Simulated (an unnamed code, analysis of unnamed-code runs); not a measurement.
# The substitutional impurity La_Li in Li2ZnCl4 (Fd-3m) at charge +2, part 2 of 2

One charge state (+2) of a substitutional impurity in Li2ZnCl4 (Fd-3m), run in a cell of 56 host atoms with 1 Li taken out and 1 La put in.

unnamed code; plane-wave PAW DFT, PBEsol; relaxation and single points of a defect supercell at fixed charge in a uniform background.

So far: Starting point; Relaxation, PBEsol.

## Step 3: Levels and charges at this geometry

Level of this step: plane-wave PAW DFT, PBEsol; single point of a charged defect supercell on the structure relaxed with PBEsol; PAW set soft_1 (unnamed code).

This run also reports how far each state near the gap is spread.

qp2.point/input.yaml reads:

```yaml
crystal:
  checkpoint: "../qp2.relax_smeared.run"
  host: checkpoint
total_charge: 2
basis:
  ecutwfc: 420
  xc_grid: 2
hamiltonian:
  xc: pbesol
  pseudopotentials: { kind: paw, paw: { folder: soft_1 }, xc_functional: pbe }
kpoints:
  mp_grid: { grid: [1, 1, 1] }
scf:
  occupations: { method: fermi_dirac, width: 0.01 }
  max_iter: 80
output:
  forces: true
  eigenvalues: true
  charged_corrections:
    epsilon: 3.24
    static_epsilon: 8.04
    defect_position: [0.625, 0.625, 0.625]
  eigenstates: { localisation: true }
  populations: true
  band_densities: [{ bands: [v1, v1] }, { bands: [c1, c1] }]
  write_density: true
  write_potential: true
  volumetric_format: npy
  elf: true
checkpoint:
  read: "../qp2.relax_smeared.run"
  write: "../qp2.point.run"
  compress: false
  write_wavefunctions: false
  write_every: 100000
```

Command:

```console
$ dft run input.yaml --threads 4 --pin off --max-ram 7536MiB --backend cpu --events-out ev --progress --plain --runs-dir out
```

Numbers of over 12 decimals in the logs are rounded to 6 here.

Output:

```text
[...]
crystal.checkpoint: the structure is that of <dir>, a `relax` run, at its step 6: its result, under pbesol at a charge of 2 e; 56 atoms read, 0 with a starting moment; crystal.structure_sha256 for this input is
La: projections on atomic orbitals take those of the free atom [Kr 4d10] 4f0 5s2 5p6 5d1 6s2, of charge +0.00 (hamiltonian.pseudopotentials.projection_atoms); the dataset's partial waves leave at most 1.9e-5 of an orbital's norm unspanned inside its sphere
[...]
Crystal: 56 atoms, lattice volume = 1071.315 Å³
Basis set: ecut = 420 eV, 20863 PW (Γ), exchange–correlation on 144×144×144 points (8 copies of the dense FFT grid, shifted against one another)
Bands: 243, of which v1, the nominal top of the filled ones, is band 187 counted from 1 (186 counted from 0)
Symmetry: 1 space group operations
[...]
k-points: 1
[...]
Stability of the state it starts from, as read at its close in the unpolarized treatment: not read negative (Ritz values of 1 − χ₀K, real part plus size of imaginary part, from 1.1 to 1.4, by its mixing steps under no symmetry)
[...]
SCF iter   1: F=—  HF=-69496.473020 eV  |F-HF|=—  |Δ(HF+E_count)|=         —  Δρ=1.62e-6  dr2=3.84e-8  ethr=3.24e-11  ⟨swp⟩=4.0  Hψ=603  notcnv=0
[...]
SCF iter   2: F=-69496.473020 eV  HF=-69496.473020 eV  |F-HF|=2.42e-9  |Δ(HF+E_count)|=   3.62e-9  Δρ=9.23e-7  dr2=1.56e-8  ethr=1.03e-11  ⟨swp⟩=8.0  Hψ=1377  notcnv=0
SCF 1 converged in 2 iterations: F = -69496.473020 eV  dr2 = 1.56e-8
[...]
SCF converged after 2 iterations
Free energy (F): -69496.473020 eV
[...]
Internal energy: -69496.473020 eV  (E = F + TS)
E sigma→0 (E₀):  -69496.473020 eV
Fermi energy:    4.549887 eV
[...]
--- Forces (eV/Å), atoms counted from 1 ---
  atom   1  Li     0.00207583     0.00190286     0.00210472
  atom   2  Li     0.00019582    -0.00067551    -0.00011656
  [... 1 atom left out ...]
  atom   4  Li    -0.00146126    -0.00142991    -0.00068817
  [... 3 atoms left out ...]
  atom   8  Li    -0.00203133    -0.00186247    -0.00196341
  [... 3 atoms left out ...]
  atom  12  La     0.00071248     0.00092269    -0.00081697
  [... 3 atoms left out ...]
  atom  16  Li    -0.00156037    -0.00179669    -0.00171776
  [... 9 atoms left out ...]
  atom  26  Cl     0.00013408     0.00141865     0.00142741
  [... 13 atoms left out ...]
  atom  40  Cl     0.00101968    -0.00166425    -0.00155796
  [... 3 atoms left out ...]
  atom  44  Cl    -0.00193765     0.00143400    -0.00107376
  [... 3 atoms left out ...]
  atom  48  Cl    -0.00149722    -0.00177378    -0.00070157
  [... 2 atoms left out ...]
  atom  51  Cl     0.00150663     0.00028524     0.00166952
  [... 4 atoms left out ...]
  atom  56  Cl     0.00133029     0.00138442    -0.00099653
  max |Σ_I F_I| component: 2.72e-5 eV/Å
--- Charged-cell corrections in eV (Makov–Payne, q = +2.000 e, ε = 3.240 of the electrons, 8.040 with the ions) ---
[...]
E_corr1          = +2.464730  (monopole, q²α_M/2εL)
  F Makov-Payne    = n/a  (the rows are of the electrons' constant alone; dft place-levels tells what screens the charge)
[...]
--- Band table (eV) ---
[...]
--- Löwdin populations: 56 sites ---
  site symbol       q [e]
     0     Li      2.3430
     1     Li      2.3432
  [... 1 atom left out ...]
     3     Li      2.3431
  [... 3 atoms left out ...]
     7     Li      2.3430
  [... 3 atoms left out ...]
    11     La     10.3076
  [... 3 atoms left out ...]
    15     Li      2.3430
  [... 9 atoms left out ...]
    25     Cl      7.3808
  [... 13 atoms left out ...]
    39     Cl      7.3812
  [... 3 atoms left out ...]
    43     Cl      7.3813
  [... 3 atoms left out ...]
    47     Cl      7.3806
  [... 2 atoms left out ...]
    50     Cl      7.3807
  [... 4 atoms left out ...]
    55     Cl      7.3815
  spilling = 0.006258 (of n_electrons = 374.000000)
--- Band densities, each state counted as filled ---
  window                                       electrons  max residual (eV)  cut levels
  bands: [v1, v1]                               2.000000             3.2e-9           0
  bands: [c1, c1]                               2.000000             3.2e-5           0
```

Run time: 6.5 s. Hardware: 4 threads of Arm Neoverse V1, shared host; peak memory 1.1 GiB.

From eigenstates.tsv, first k-point; energies on the run's zero. The participation number counts the atoms that a state is spread over, of 56; bands count from 0.

```
spin  band  energy (eV)  occupation  participation  largest share on  share
both   181        2.440        2.00           20.9              Cl46   0.05
both   182        2.489        2.00           11.4              Cl53   0.15
both   183        2.489        2.00           11.4              Cl39   0.17
both   184        2.597        2.00           33.7              Cl34   0.04
both   185        2.597        2.00           33.7              Cl36   0.05
both   186        2.628        2.00           33.0              Cl45   0.04
both   187        6.471        0.00           14.9              La12   0.22
both   188        6.543        0.00            1.6              La12   0.80
both   189        6.613        0.00            1.1              La12   0.94
both   190        6.613        0.00            1.1              La12   0.94
both   191        6.677        0.00            1.1              La12   0.96
```

Under PBEsol at the zone centre alone, the highest filled state is spread over 33 of 56 atoms, and the lowest empty one, 3.84 eV above it, is spread over 15 of 56 atoms.

Valence electrons by atom (Löwdin), nearest atoms first, with the excess over far atoms of the same element, which can also hold differences between inequivalent host sites (the log counts sites from 0):

```
atom  distance from the centre (Å)  electrons  excess
La12                          0.01     10.308       -
Cl44                          2.74      7.381  -0.200
Cl40                          2.74      7.381  -0.201
Cl48                          2.75      7.381  -0.201
Cl56                          2.75      7.381  -0.200
Cl26                          2.75      7.381  -0.201
Cl51                          2.76      7.381  -0.201
 Li4                          3.83      2.343  -0.001
```

Smooth density of the highest filled band in the ac plane at fractional y = 0.625, through the centre, with atoms of Li and La and Cl within 0.45 Å of it.

Ten steps, logarithmic in the rise over the least value, from '0' (-0.01 × 1e-2 Å⁻³) to '9' (3.55 × 1e-2 Å⁻³), each cell a mean:
```
01478752011100000245420122210
22489974100000012256531000111
46768864100000135644531001012
57985432100000135762111001012
46886200000000124542000000001
23554100001110012321000011110
01121000013432101210000013442
20000001115664211233101113664
21000012444664212454112455465
10000013565343102443223566422
00001002465310001122012455410
00123210133210000122101122210
01356642001100000234310001000
11379864200000001366421000000
35668874201100123367531000001
47996543211000246544421000002
47997311111110135651100000001
14666310013332113431000012321
11333321115765310110000025664
41012233436997420000012337997
53112235787887420000124676997
43220135899655310000125898676
22232114688621100000024688522
12345421355310000122102455310
```
Columns run along a (10.2 Å), rows up along c (10.2 Å). Atoms in or near the plane, at fractional coordinates: Li at (0.36, 0.36), Li at (0.89, 0.89), Li at (0.12, 0.12), La at (0.62, 0.63), Cl at (0.36, 0.62), Cl at (0.88, 0.12), Cl at (0.37, 0.13), Cl at (0.89, 0.63), Cl at (0.13, 0.37), Cl at (0.63, 0.89), Cl at (0.12, 0.88), Cl at (0.62, 0.36).

Smooth density of the lowest empty band in the ac plane at fractional y = 0.625, through the centre, with atoms of Li and La and Cl within 0.45 Å of it.

Values in units of 1e-2 Å⁻³, 13 rows by 16 columns, each cell a mean:
```
0.2 0.1 0.1 0.1 0.0 0.0 0.1 0.3 0.4 0.1 0.6 0.4 0.0 0.0 0.0 0.1
0.0 0.2 0.7 0.3 0.0 0.1 0.1 0.1 0.1 0.3 0.4 0.2 0.1 0.1 0.1 0.0
0.0 0.2 0.2 0.1 0.3 0.2 0.0 0.0 0.3 0.4 0.2 0.8 0.7 0.3 0.0 0.0
0.0 0.0 0.1 0.4 0.5 0.2 0.1 0.3 1.5 1.8 1.4 3.1 1.4 0.2 0.3 0.3
0.0 0.1 0.1 0.1 0.1 0.2 0.4 0.2 1.0 1.6 0.5 1.6 0.4 0.2 0.7 0.5
0.3 0.2 0.1 0.0 0.3 0.9 0.1 0.6 2.4 2.1 2.0 2.6 0.6 0.3 0.1 0.2
0.4 0.1 0.0 0.0 0.0 0.0 0.2 0.8 1.7 1.0 0.4 0.9 0.3 0.0 0.1 0.4
0.1 0.5 0.5 0.0 0.0 0.0 0.1 0.3 0.3 0.1 0.4 0.2 0.0 0.0 0.1 0.2
0.1 0.5 0.1 0.1 0.1 0.0 0.0 0.0 0.2 0.9 0.2 0.1 0.2 0.2 0.1 0.0
0.0 0.0 0.1 0.2 0.2 0.1 0.0 0.0 0.1 0.2 0.1 0.4 0.4 0.1 0.0 0.0
0.0 0.0 0.0 0.1 0.2 0.1 0.2 0.1 0.0 0.0 0.1 0.2 0.1 0.3 0.6 0.1
0.1 0.0 0.1 0.0 0.0 0.4 0.7 0.1 0.1 0.1 0.1 0.0 0.1 0.5 0.2 0.1
0.2 0.1 0.0 0.0 0.0 0.2 0.1 0.2 0.4 0.2 0.0 0.0 0.0 0.0 0.1 0.2
```
Columns run along a (10.2 Å), rows up along c (10.2 Å). Atoms in or near the plane, at fractional coordinates: Li at (0.36, 0.36), Li at (0.89, 0.89), Li at (0.12, 0.12), La at (0.62, 0.63), Cl at (0.36, 0.62), Cl at (0.88, 0.12), Cl at (0.37, 0.13), Cl at (0.89, 0.63), Cl at (0.13, 0.37), Cl at (0.63, 0.89), Cl at (0.12, 0.88), Cl at (0.62, 0.36).

Valence density in the ac plane at fractional y = 0.625, through the centre, with atoms of Li and La and Cl within 0.45 Å of it. It is the smooth field of the valence electrons, not physical close to the nuclei.

Ten steps, logarithmic in the rise over the least value, from '0' (0.0 e/Å³) to '9' (5.6 e/Å³), each cell a mean:
```
23555431111111234666431112211
35677642100001246777642137741
46766753100000246767642159962
35777653100000135777642126731
24566532100000124555421011111
12233322222110012343211122221
11011112344432124565422345543
21000013567654346777643467765
31000024676765457777654576676
31000014676765356777643577775
21000013566653235666532356654
21221111244432123444311123332
23444321111111123444210001111
35677642113211235666421000001
36766753269831256777631000001
35767753279831257767642000001
24666542135411246776531100001
12344321122221124554322222211
11122111345543111222112345542
21365213567764210000113567764
31699423676675310000013676675
21588313577775310000013577775
21132112456654211110012466653
11233211233332222333211234432
```
Columns run along a (10.2 Å), rows up along c (10.2 Å). Atoms in or near the plane, at fractional coordinates: Li at (0.36, 0.36), Li at (0.89, 0.89), Li at (0.12, 0.12), La at (0.62, 0.63), Cl at (0.36, 0.62), Cl at (0.88, 0.12), Cl at (0.37, 0.13), Cl at (0.89, 0.63), Cl at (0.13, 0.37), Cl at (0.63, 0.89), Cl at (0.12, 0.88), Cl at (0.62, 0.36).

From the caveats of place-levels on the PBEsol run of this state at the zone centre alone, each cut to its opening words:

- charge +2: it parts from the run at its places by a charge that spreads by about 3 Å along one vector (1.8 Å or more is wide), by its potential at epsilon 3.24, taken for [...]
- charge +2: its only k-point is the zone centre, where a defect's energies can be off by tenths of an eV or more

## Step 4: What came out

| Quantity | Value |
| --- | --- |
| charge | +2 |
| total moment | none, the run has no spin polarisation |
| energy gained in the first finished relaxation of this state as set up | 2.53 eV, from the randomly displaced start |
| largest displacement from the ideal sites | 0.24 Å |
| neighbours of La12 | Cl 2.75, Cl 2.75, Cl 2.75, Cl 2.75, Cl 2.75, Cl 2.75 Å |
| move of La12 off its site | 0.01 Å |
| highest filled state at the first k-point | spread over 33 of 56 atoms |
| lowest empty state at the first k-point | 3.84 eV above it, spread over 15 of 56 atoms |

At charge +2 the cell relaxes by 2.53 eV from its start (a figure that depends in part on that start) in its first finished relaxation; after the last one (PBEsol) atoms stand up to 0.24 Å from the ideal sites; at the first k-point the highest filled state is spread over 33 of 56 atoms and the lowest empty one lies 3.84 eV above it. place-levels (PBEsol) holds charge +2 at 0 μB, and puts (+2/+1) at 3.20 eV above the valence top, with a gap of 4.19 eV. The energy fell by 2.526 eV from the randomly displaced start; against the sites as typed, Li1 ends farthest off, by 0.24 Å, once the mean shift is taken out. Against a neutral run at the same places, place-levels reads the difference in charge as wide (3.02 Å where it is widest against the cell, wide from 1.77 Å); the carrier so read can be that of either run. Keep in mind: sampling at the zone centre alone can move energies of charged and open-shell states by tenths of an eV or more in cells of this size; PBEsol makes the gap too small and tends to spread out bound carriers; spin–orbit coupling, which can matter with heavy atoms, is left out.

[Logs are printed without paths, hosts, clocks, repeated set-up lines and the standing remarks that a program may print on its own settings, such as how far it seeks lower states.]

[Hosts, paths, dates, database ids (printed as entryN), source tags and the programs' standing remarks are cut or masked in the printed files.]

[A defect's name tells the site on which it was built; relaxed atoms can leave that site.]

[For some hosts the program warned that the k-mesh of the response run may be too coarse for force constants and the static dielectric constant; such warnings are not shown here.]
